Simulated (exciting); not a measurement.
KClO3, space group R3m, Cl K edge of atom 2, with nearest neighbours 3 O at 1.51 Å (site symmetry 3m); the tensor is averaged over the atoms equivalent by symmetry. Method: exciting, all-electron LAPW+lo, PBEsol, exchange and screened direct term (singlet BSE), 3×3×3 shifted k points, 36 conduction bands, |G+q| up to 3 bohr⁻¹, full RPA screening with nempty = 65, Lorentzian half width 0.45 eV.

```xyz
5
Lattice="2.9120 1.6812 3.0349 -2.9120 1.6812 3.0349 0.0000 -3.3625 3.0349" Properties=species:S:1:pos:R:3 pbc="T T T"
K     0.0000    0.0000    8.9359
Cl    0.0000    0.0000    4.4534
O     0.0000   -1.3992    5.0208
O    -1.2117    0.6996    5.0208
O     1.2117    0.6996    5.0208
```

Energy from the Kohn–Sham onset, core level to the lowest empty state found on the meshes used; scaled to the maximum of the polarisation mean:

```tsv
E (eV)	curve 1	curve 2
-9.0	0.01	0.03
-8.5	0.01	0.04
-8.0	0.02	0.05
-7.5	0.02	0.08
-7.0	0.04	0.15
-6.5	0.06	0.32
-6.0	0.11	0.92
-5.5	0.26	1.22
-5.0	0.73	0.44
-4.5	0.57	0.18
-4.0	0.20	0.10
-3.5	0.09	0.06
-3.0	0.06	0.04
-2.5	0.04	0.03
-2.0	0.04	0.03
-1.5	0.08	0.03
-1.0	0.07	0.04
-0.5	0.04	0.04
0.0	0.03	0.05
0.5	0.03	0.05
1.0	0.04	0.05
1.5	0.04	0.06
2.0	0.03	0.09
2.5	0.02	0.08
3.0	0.03	0.07
3.5	0.04	0.05
4.0	0.04	0.05
4.5	0.04	0.05
5.0	0.05	0.07
5.5	0.06	0.12
6.0	0.09	0.17
6.5	0.11	0.23
7.0	0.13	0.22
7.5	0.16	0.15
8.0	0.12	0.11
8.5	0.09	0.09
9.0	0.06	0.10
9.5	0.05	0.10
10.0	0.04	0.08
10.5	0.04	0.07
11.0	0.04	0.07
11.5	0.05	0.08
12.0	0.04	0.07
12.5	0.03	0.07
13.0	0.03	0.07
13.5	0.03	0.06
14.0	0.03	0.05
14.5	0.03	0.04
15.0	0.03	0.04
15.5	0.03	0.04
16.0	0.04	0.03
16.5	0.04	0.03
17.0	0.04	0.02
17.5	0.04	0.02
18.0	0.04	0.02
18.5	0.03	0.02
19.0	0.03	0.02
```

Question: The curves are the diagonal elements of Im ε for ε ∥ c and ⊥ c. Which is which?

Curve 1: ε ∥ c, maxima -4.8 eV (0.86), -1.3 eV (0.08) and 7.4 eV (0.16). Curve 2: ε ⊥ c, maxima -5.6 eV (1.40) and 6.8 eV (0.23). A K edge probes the empty p states along ε, which follow the bonds' lengths and directions.

Measured cost of this study's runs, whether or not they are used above (exciting, PBEsol, LAPW, KClO3, 5 atoms, k-mesh 3×3×3), on shared hosts:

| run | empty bands | hardware | runs | wall time |
| --- | --- | --- | --- | --- |
| SCF | – | 2 MPI ranks of Arm Neoverse V1 | 2 | 4.5 to 4.9 min each |
| core-level BSE | 36 | 2 MPI ranks of Arm Neoverse V1 | 1 | 21 min |
| independent-particle core spectrum, from stored matrix elements | 36 | 2 threads of Arm Neoverse V1 | 1 | 1.5 s |
| core-level BSE without the direct term, from stored matrix elements | 36 | 2 threads of Arm Neoverse V1 | 1 | 9 s |

Each time is that of one step. Some steps read the files of earlier runs, which need not all be listed here.

[Banner, clock and machine lines of the logs are left out without a mark of their own.]

[Logs are printed without paths, hosts, clocks, repeated set-up lines and the standing remarks that a program may print on its own settings, such as how far it seeks lower states.]

[Hosts, paths, dates, database ids (printed as entryN), source tags and the programs' standing remarks are cut or masked in the printed files.]
